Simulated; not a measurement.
**Al2Pt: what the settings do to the optical spectrum**

Aim: to see which settings the spectrum of Al2Pt depends on, and what each costs. The cell comes from an older database entry, whose edges can differ from later determinations, mostly by under a per cent.

Main program and level: unnamed code; DFT, PBE, plane-wave PAW, default files, scalar-relativistic, independent-particle optical response without local fields.

The database entry behind the starting cell differs from later determinations by our own check (0.1 to 0.3 % short, probably kX units), so it need not match the best structure at ambient conditions.

## Step 1: The starting structure

Symmetry: Fm-3m, No. 225, cubic system. The conventional cell has a = 5.910 Å, b = 5.910 Å, c = 5.910 Å, α = 90.00°, β = 90.00°, γ = 90.00°. Pt has 8 Al at 2.56 Å nearest. Al has 4 Pt at 2.56 Å nearest. Farther neighbours are not listed.

## Step 2: Spectrum

The spectrum is a sum over vertical transitions between filled and empty bands at the fixed density, so many empty bands are needed.

Contents of input.yaml:

```yaml
crystal:
  lattice:
    - [0.0, 2.955, 2.955]
    - [2.955, 0.0, 2.955]
    - [2.955, 2.955, 0.0]
  atoms:
    - { symbol: Pt, position: [0.0, 0.0, 0.0] }
    - { symbol: Al, position: [0.75, 0.75, 0.75] }
    - { symbol: Al, position: [0.25, 0.25, 0.25] }
kpoints:
  mp_grid: { grid: [9, 9, 9] }
scf:
  occupations: { method: fermi_dirac, width: 0.05 }
hamiltonian:
  xc: pbe
  pseudopotentials: { kind: paw }
output:
  optics:
    e_range: [0, 20]
    de: 0.05
    sigma: 0.15
    drude_damping: 0.1
    nscf_kmesh: { grid: [10, 10, 10] }
    bands: { spectra_wanted_up_to: 20 }
```

The run is started by

```
dft run input.yaml --threads 4 --pin off --max-ram 8192MiB --backend cpu --events-out ev --progress --plain --runs-dir out
```

Numbers of over 12 decimals in the logs are rounded to 6 here.

The log of the run:

```text
[...]
Crystal: 3 atoms, lattice volume = 51.606 Å³
Basis set: ecut = 420 eV, 965 PW (Γ)
Bands: 16, of which v1, the nominal top of the filled ones, is band 12 counted from 1 (11 counted from 0)
[...]
Space group: Fm-3m (ITA 225), of the structure as read, at distance tolerance 3.7e-5 Å
k-points: 35 of 729
[...]
preconditioner: auto → none  [insulator: Δε(μ)=0.114 eV  Ē_g=8.309 eV  σ=0.050 eV  W_gap=0.50  n_scr=14 (ndim 8)  ℏωp=20.7 eV  f_vac=0.001  D(μ)=0.82/eV (n_scr^D=0)  ε∞_Penn≈7.2]
[...]
SCF 1 converged in 7 iterations: F = -13600.675890 eV  dr2 = 1.42e-12
[...]
SCF converged after 7 iterations
Free energy (F): -13600.675890 eV
[...]
Fermi energy:    11.480453 eV
[...]
(head of the table of spectra)
# intraband_term = drude
# n_periodic_directions = 3
# eps1_interband_at_0(xx yy zz xy xz yz) = 59.324769 59.324769 59.324769 0.000000 0.000000 -0.000000
# eps1_interband_at_0_completed(xx yy zz) = 59.390942 59.390942 59.390942
# k_sum = mesh_cells
# eps2_relative_error = 0.0022
# drude_weight_relative_error = 0.0013
# eps1_interband_at_0_relative_error = 0.0037
# f_sum_interband_n_eff(xx yy zz) = 15.388028 15.388028 15.388028
# f_sum_interband_n_eff_momentum_only(xx yy zz) = 11.664499 11.664499 11.664499
# fermi_ev = 11.406596
# fermi_mp_grid = 10 10 10
# fermi_mp_shift = 0 0 0
# occupation_method = fermi_dirac
# smearing_width_ev = 5e-2
# drude_damping_ev = 1e-1
# drude_plasma_energy_squared_ev2(xx yy zz xy xz yz) = 63.507594 63.507594 63.507594 -0.000000 -0.000000 0.000000
# drude_plasma_energy_ev(xx yy zz) = 7.969165 7.969165 7.969165
# f_sum_intraband_n_eff(xx yy zz) = 2.376914 2.376914 2.376914
# f_sum_n_eff(xx yy zz) = 17.764943 17.764943 17.764943 of n_electrons = 24.000000
```

Elapsed: 14 s, on 4 threads of Arm Neoverse V1, shared host; peak memory 0.95 GiB.

Read-outs, printed or worked out from the files:

| Property | Result |
| --- | --- |
| main peak of the optical conductivity above 1 eV, first axis | 8.465 eV |
| Drude plasma energy, first axis | 7.969 eV |
| bands summed | 41 |
| spectra valid up to | 29.41 eV |
| program's estimate of the k-sum error in Im epsilon | 0.22 % |
| electrons in the f-sum | 17.76 |

The Im ε, any direction by photon energy; read off at these points:

| photon energy (eV) | Im ε, any direction |
| --- | --- |
| 0.5 | 64.2 |
| 1.0 | 36.7 |
| 1.5 | 9.69 |
| 2.0 | 4.24 |
| 2.5 | 2.60 |
| 3.0 | 3.18 |
| 3.5 | 9.24 |
| 4.0 | 12.7 |
| 4.5 | 11.4 |
| 5.0 | 5.98 |
| 5.5 | 4.34 |
| 6.0 | 3.52 |
| 6.5 | 3.71 |
| 7.0 | 3.61 |
| 7.5 | 4.04 |
| 8.0 | 4.80 |
| 8.5 | 6.68 |
| 9.0 | 3.53 |
| 9.5 | 3.01 |
| 10.0 | 3.11 |
| 10.5 | 2.59 |
| 11.0 | 2.43 |
| 11.5 | 2.00 |
| 12.0 | 1.66 |
| 12.5 | 1.48 |
| 13.0 | 1.36 |
| 13.5 | 1.23 |
| 14.0 | 1.07 |
| 14.5 | 0.816 |
| 15.0 | 0.835 |
| 15.5 | 0.863 |
| 16.0 | 0.773 |
| 16.5 | 0.781 |
| 17.0 | 0.736 |
| 17.5 | 0.755 |
| 18.0 | 0.733 |
| 18.5 | 0.632 |
| 19.0 | 0.715 |
| 19.5 | 0.707 |
| 20.0 | 0.528 |

## Step 3: Functional LDA

Another local or semilocal functional on the same cell shows how much of the result is the choice of functional.

This step: DFT, LDA, plane-wave PAW, default files, scalar-relativistic, independent-particle optical response without local fields.

input.yaml: that of step 2 with these lines changed.

```diff
@@ -14,3 +14,3 @@
 hamiltonian:
-  xc: pbe
+  xc: lda
   pseudopotentials: { kind: paw }
```

The log of the run:

```text
[...]
Crystal: 3 atoms, lattice volume = 51.606 Å³
Basis set: ecut = 420 eV, 965 PW (Γ)
Bands: 16, of which v1, the nominal top of the filled ones, is band 12 counted from 1 (11 counted from 0)
[...]
k-points: 35 of 729
[...]
SCF 1 converged in 7 iterations: F = -13273.465028 eV  dr2 = 3.10e-12
[...]
SCF converged after 7 iterations
Free energy (F): -13273.465028 eV
[...]
Fermi energy:    11.216471 eV
[...]
(head of the table of spectra)
# intraband_term = drude
# n_periodic_directions = 3
[...]
# eps1_interband_at_0_completed(xx yy zz) = 57.919839 57.919839 57.919839
# k_sum = mesh_cells
# eps2_relative_error = 0.0042
# drude_weight_relative_error = 0.0041
# eps1_interband_at_0_relative_error = 0.0193
# f_sum_interband_n_eff(xx yy zz) = 15.376519 15.376519 15.376519
# f_sum_interband_n_eff_momentum_only(xx yy zz) = 11.660158 11.660158 11.660158
# fermi_ev = 11.138832
# fermi_mp_grid = 10 10 10
# fermi_mp_shift = 0 0 0
# occupation_method = fermi_dirac
# smearing_width_ev = 5e-2
# drude_damping_ev = 1e-1
[...]
# drude_plasma_energy_ev(xx yy zz) = 7.951682 7.951682 7.951682
# f_sum_intraband_n_eff(xx yy zz) = 2.366497 2.366497 2.366497
# f_sum_n_eff(xx yy zz) = 17.743016 17.743016 17.743016 of n_electrons = 24.000000
```

Elapsed: 9.9 s, on 4 threads; peak memory 0.83 GiB.

Read-outs, printed or worked out from the files:

| Item | Value |
| --- | --- |
| main peak of the optical conductivity above 1 eV, first axis | 8.419 eV |
| Drude plasma energy, first axis | 7.952 eV |
| spectra valid up to | 29.42 eV |
| program's estimate of the k-sum error in Im epsilon | 0.42 % |
| electrons in the f-sum | 17.74 |

The Im ε has structure finer than the step of the table below, so its rows give means over 1 eV, whole bins alone (the curve runs from 0.3 to 20 eV). Peaks (eV: height): base run 4.0: 12.7, 8.4: 6.74; functional LDA 3.9: 12.7.

The runs together. Table of Im ε by photon energy; means over each step:

| photon energy (eV) | base run | functional LDA |
| --- | --- | --- |
| 1 | 32.3 | 32.3 |
| 2 | 4.81 | 4.92 |
| 3 | 4.04 | 4.30 |
| 4 | 12.1 | 12.1 |
| 5 | 6.68 | 6.52 |
| 6 | 3.68 | 3.65 |
| 7 | 3.75 | 3.79 |
| 8 | 5.14 | 5.30 |
| 9 | 4.03 | 3.82 |
| 10 | 2.97 | 2.93 |
| 11 | 2.36 | 2.35 |
| 12 | 1.70 | 1.69 |
| 13 | 1.36 | 1.35 |
| 14 | 1.05 | 1.03 |
| 15 | 0.841 | 0.842 |
| 16 | 0.787 | 0.787 |
| 17 | 0.749 | 0.749 |
| 18 | 0.715 | 0.708 |
| 19 | 0.703 | 0.699 |

The conductivity's main peak above 1 eV goes from 8.47 to 8.42 eV and the Drude plasma energy along the first axis goes from 7.97 to 7.95 eV, in 69 % of the base run's time.

## Step 4: Functional r2SCAN

The geometry of step 2 again, with the functional and the cutoff changed.

One rung up from the GGA: a meta-GGA.

This step: DFT, r2SCAN, plane-wave PAW, default files, scalar-relativistic, independent-particle optical response without local fields.

input.yaml: that of step 3 with these lines changed.

```diff
@@ -14,3 +14,3 @@
 hamiltonian:
-  xc: lda
+  xc: r2scan
   pseudopotentials: { kind: paw }
```

Total energies of two functionals don't compare. The cutoff isn't typed and follows the default for these files.

The log of the run:

```text
[...]
Crystal: 3 atoms, lattice volume = 51.606 Å³
Basis set: ecut = 500 eV, 1363 PW (Γ), exchange–correlation on 128×128×128 points (64 copies of the dense FFT grid, shifted against one another)
Bands: 16, of which v1, the nominal top of the filled ones, is band 12 counted from 1 (11 counted from 0)
[...]
k-points: 35 of 729
[...]
SCF 1 converged in 9 iterations: F = -13620.520790 eV  dr2 = 6.71e-13
[...]
SCF converged after 9 iterations
Free energy (F): -13620.520790 eV
[...]
Fermi energy:    11.377261 eV
[...]
(head of the table of spectra)
# intraband_term = drude
# n_periodic_directions = 3
[...]
# eps1_interband_at_0_completed(xx yy zz) = 59.206892 59.206892 59.206892
# k_sum = mesh_cells
# eps2_relative_error = 0.0022
# drude_weight_relative_error = 0.0023
# eps1_interband_at_0_relative_error = 0.0037
# f_sum_interband_n_eff(xx yy zz) = 16.265659 16.265659 16.265659
# f_sum_interband_n_eff_momentum_only(xx yy zz) = 11.153579 11.153579 11.153579
# fermi_ev = 11.308858
# fermi_mp_grid = 10 10 10
# fermi_mp_shift = 0 0 0
# occupation_method = fermi_dirac
# smearing_width_ev = 5e-2
# drude_damping_ev = 1e-1
[...]
# drude_plasma_energy_ev(xx yy zz) = 8.152650 8.152650 8.152650
# f_sum_intraband_n_eff(xx yy zz) = 2.487628 2.487628 2.487628
# f_sum_n_eff(xx yy zz) = 18.753287 18.753287 18.753287 of n_electrons = 24.000000
```

Run time: 22 s. Hardware: 4 threads; peak memory 1.1 GiB; 86 s of CPU time.

This step gave:

- main peak of the optical conductivity above 1 eV, first axis: 4.598 eV
- Drude plasma energy, first axis: 8.153 eV
- spectra valid up to: 31.11 eV
- program's estimate of the k-sum error in Im epsilon: 0.22 %
- electrons in the f-sum: 18.75

The runs together. Table of Im ε by photon energy; read off at these points:

| photon energy (eV) | base run | functional r2SCAN |
| --- | --- | --- |
| 0.50 | 64.2 | 65.4 |
| 1.00 | 36.7 | 34.6 |
| 1.50 | 9.69 | 10.7 |
| 2.00 | 4.24 | 4.51 |
| 2.50 | 2.60 | 2.57 |
| 3.00 | 3.18 | 2.86 |
| 3.50 | 9.24 | 3.38 |
| 4.00 | 12.7 | 10.1 |
| 4.50 | 11.4 | 11.8 |
| 5.00 | 5.98 | 8.69 |
| 5.50 | 4.34 | 5.36 |
| 6.00 | 3.52 | 4.09 |
| 6.50 | 3.71 | 3.33 |
| 7.00 | 3.61 | 3.43 |
| 7.50 | 4.04 | 3.17 |
| 8.00 | 4.80 | 3.46 |
| 8.50 | 6.68 | 3.87 |
| 9.00 | 3.53 | 5.40 |
| 9.20 | 2.89 | 5.82 |
| 9.50 | 3.01 | 4.89 |
| 10.00 | 3.11 | 2.82 |
| 10.50 | 2.59 | 3.00 |
| 11.00 | 2.43 | 2.60 |
| 11.50 | 2.00 | 2.47 |
| 12.00 | 1.66 | 2.00 |
| 12.50 | 1.48 | 1.80 |
| 13.00 | 1.36 | 1.50 |
| 13.50 | 1.23 | 1.41 |
| 14.00 | 1.07 | 1.34 |
| 14.50 | 0.816 | 1.18 |
| 15.00 | 0.835 | 1.01 |
| 15.50 | 0.863 | 0.772 |
| 16.00 | 0.773 | 0.822 |
| 16.50 | 0.781 | 0.855 |
| 17.00 | 0.736 | 0.754 |
| 17.50 | 0.755 | 0.732 |
| 18.00 | 0.733 | 0.704 |
| 18.50 | 0.632 | 0.721 |
| 19.00 | 0.715 | 0.706 |
| 19.50 | 0.707 | 0.648 |
| 20.00 | 0.528 | 0.665 |

The conductivity's main peak above 1 eV, at 8.47 eV before, now lies at 4.60 eV and the Drude plasma energy along the first axis goes from 7.97 to 8.15 eV, at 1.6 times the base run's time.

## Step 5: Spin-orbit coupling

Does spin-orbit coupling matter here? It needs spinor wave functions, so it costs several times more.

This step: DFT, PBE, plane-wave PAW, default files, with spin-orbit coupling, independent-particle optical response without local fields.

input.yaml: that of step 4 with these lines changed.

```diff
@@ -14,4 +14,7 @@
 hamiltonian:
-  xc: r2scan
-  pseudopotentials: { kind: paw }
+  xc: pbe
+  pseudopotentials: { kind: paw_fr }
+magnetization:
+  noncollinear: true
+  spin_orbit: true
 output:
```

The log of the run:

```text
[...]
Crystal: 3 atoms, lattice volume = 51.606 Å³
Basis set: ecut = 420 eV, 965 PW (Γ)
Bands: 32, of which v1, the nominal top of the filled ones, is band 24 counted from 1 (23 counted from 0)
[...]
k-points: 35 of 729
[...]
SCF 1 converged in 11 iterations: F = -13635.274550 eV  dr2 = 7.29e-13
[...]
SCF converged after 11 iterations
Magnetization: |M| = 0.0000 μB,  M = (+0.0000, +0.0000, +0.0000) μB
[...]
Free energy (F): -13635.274550 eV
[...]
Fermi energy:    11.469531 eV
[...]
(head of the table of spectra)
# intraband_term = drude
# n_periodic_directions = 3
[...]
# eps1_interband_at_0_completed(xx yy zz) = 33.190305 33.190305 33.190305
# k_sum = mesh_cells
# eps2_relative_error = 0.0049
# drude_weight_relative_error = 0.0026
# eps1_interband_at_0_relative_error = 0.0053
# f_sum_interband_n_eff(xx yy zz) = 15.673166 15.673166 15.673166
# f_sum_interband_n_eff_momentum_only(xx yy zz) = 11.927034 11.927034 11.927034
# fermi_ev = 11.391901
# fermi_mp_grid = 10 10 10
# fermi_mp_shift = 0 0 0
# occupation_method = fermi_dirac
# smearing_width_ev = 5e-2
# drude_damping_ev = 1e-1
[...]
# drude_plasma_energy_ev(xx yy zz) = 7.513237 7.513237 7.513237
# f_sum_intraband_n_eff(xx yy zz) = 2.112720 2.112720 2.112720
# f_sum_n_eff(xx yy zz) = 17.785886 17.785886 17.785886 of n_electrons = 24.000000
```

Wall time 72 s (4 threads); peak memory 2 GiB.

Numbers from this step:

* main peak of the optical conductivity above 1 eV, first axis: 4.197 eV
* Drude plasma energy, first axis: 7.513 eV
* bands summed: 82
* spectra valid up to: 29.49 eV
* program's estimate of the k-sum error in Im epsilon: 0.49 %
* electrons in the f-sum: 17.79

The Im ε has structure finer than the step of the table below, so its rows give means over 1 eV, whole bins alone (the curve runs from 0.3 to 20 eV). Peaks (eV: height): base run 4.0: 12.7, 8.4: 6.74; spin-orbit coupling 3.8: 12.4.

The runs together. Im ε against photon energy; means over each step:

| photon energy (eV) | base run | spin-orbit coupling |
| --- | --- | --- |
| 1 | 32.3 | 36.6 |
| 2 | 4.81 | 6.04 |
| 3 | 4.04 | 4.83 |
| 4 | 12.1 | 11.5 |
| 5 | 6.68 | 6.61 |
| 6 | 3.68 | 3.95 |
| 7 | 3.75 | 4.26 |
| 8 | 5.14 | 5.03 |
| 9 | 4.03 | 4.02 |
| 10 | 2.97 | 2.89 |
| 11 | 2.36 | 2.29 |
| 12 | 1.70 | 1.76 |
| 13 | 1.36 | 1.37 |
| 14 | 1.05 | 1.01 |
| 15 | 0.841 | 0.869 |
| 16 | 0.787 | 0.816 |
| 17 | 0.749 | 0.741 |
| 18 | 0.715 | 0.714 |
| 19 | 0.703 | 0.673 |

The conductivity's main peak above 1 eV, at 8.47 eV before, now lies at 4.20 eV and the Drude plasma energy along the first axis goes from 7.97 to 7.51 eV, at 5.0 times the base run's time.

## Step 6: Runs side by side

Times are for 4 threads of Arm Neoverse V1, shared host. Results by setting:

| no. | run | main peak of the optical conductivity above 1 eV, first axis (eV) | Drude plasma energy, first axis (eV) | time | memory (GiB) |
| --- | --- | --- | --- | --- | --- |
| 1 | spectrum | 8.465 | 7.969 | 14 s | 0.95 |
| 2 | functional LDA | 8.419 | 7.952 | 9.9 s | 0.83 |
| 3 | functional r2SCAN | 4.598 | 8.153 | 22 s | 1.1 |
| 4 | spin-orbit coupling | 4.197 | 7.513 | 72 s | 2.0 |

## Step 7: Results

| Quantity | Value |
| --- | --- |
| main peak of the optical conductivity above 1 eV, first axis | 8.47 eV |
| Drude plasma energy, first axis | 7.97 eV |

In words: The Drude plasma energy along the first axis moves most in “spin-orbit coupling” (-6 %) and “functional r2SCAN” (+2 %). It changes by under 1 % in “functional LDA”. Along x the bare Drude plasma energy is 8.0 eV; Re ε first rises through zero at 2.87 eV, far lower, because interband transitions screen the carriers. Im ε is 3.0 there, so the loss peak at that energy is weak. In the base run ε includes the program's bounded estimate of what the bands above those summed add. The carriers' damping of 0.1 eV is typed, not computed; at 0.8 eV the carriers give 30 % of Im ε along the first axis; the rest comes from the sum over bands, which at low energy also holds close bands and the noise of the mesh. Spin-orbit coupling is left out of the base run although heavy atoms are present. The Fermi-Dirac width of 0.05 eV acts as an electron temperature of 580 K in the carriers' term.

[Logs are printed without paths, hosts, clocks, repeated set-up lines and the standing remarks that a program may print on its own settings, such as how far it seeks lower states.]

[Hosts, paths, dates, database ids (printed as entryN), source tags and the programs' standing remarks are cut or masked in the printed files.]
